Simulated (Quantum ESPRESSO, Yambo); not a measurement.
Two runs on LiF (Griceite).

```xyz
2
Lattice="0.0000 2.0140 2.0140 2.0140 0.0000 2.0140 2.0140 2.0140 0.0000" Properties=species:S:1:pos:R:3 pbc="T T T"
Li    0.0000    0.0000    0.0000
F     2.0140    2.0140    2.0140
```

The cell and positions come from the Crystallography Open Database and are kept as given unless a step says otherwise.

The first (Yambo, G0W0 on PBE, norm-conserving files, 6×6×6 mesh, 73 bands, screening to 210.9 eV, Godby-Needs plasmon pole) moved the gap on the mesh from 9.11 eV to 13.31 eV.

Question: What gap does the second give (Yambo, evGW0 on PBE, norm-conserving files, 6×6×6 mesh, 73 bands, screening to 210.9 eV, Godby-Needs plasmon pole, carried to self-consistency)?

13.72 eV, that is +0.41 eV from the first. Updating the levels in G widens the gap a little.

Measured cost of this study's runs, whether or not they are used above (PBE, LiF, 2 atoms, cutoff 72 Ry), all on 4 MPI ranks of Arm Neoverse V1, shared host:

| program | run | k-mesh | bands | wall time |
| --- | --- | --- | --- | --- |
| Quantum ESPRESSO's pw.x | SCF | 8×8×8 | – | 2.1 s |
| Quantum ESPRESSO's pw.x | states at fixed density | 6×6×6 | 73 | 2.6 s |

Each time is that of one step. Some steps read the files of earlier runs, which need not all be listed here.

[Paths, hosts, dates, memory and timing lines, banners, echoed tables and standing remarks are left out of the program output.]

[Logs are printed without paths, hosts, clocks, repeated set-up lines and the standing remarks that a program may print on its own settings, such as how far it seeks lower states.]

[Runs of the session that timed out or met a known fault of the program may be left out.]

[Hosts, paths, dates, database ids (printed as entryN), source tags and the programs' standing remarks are cut or masked in the printed files.]

[This study's Quantum ESPRESSO runs used version 7.5.]
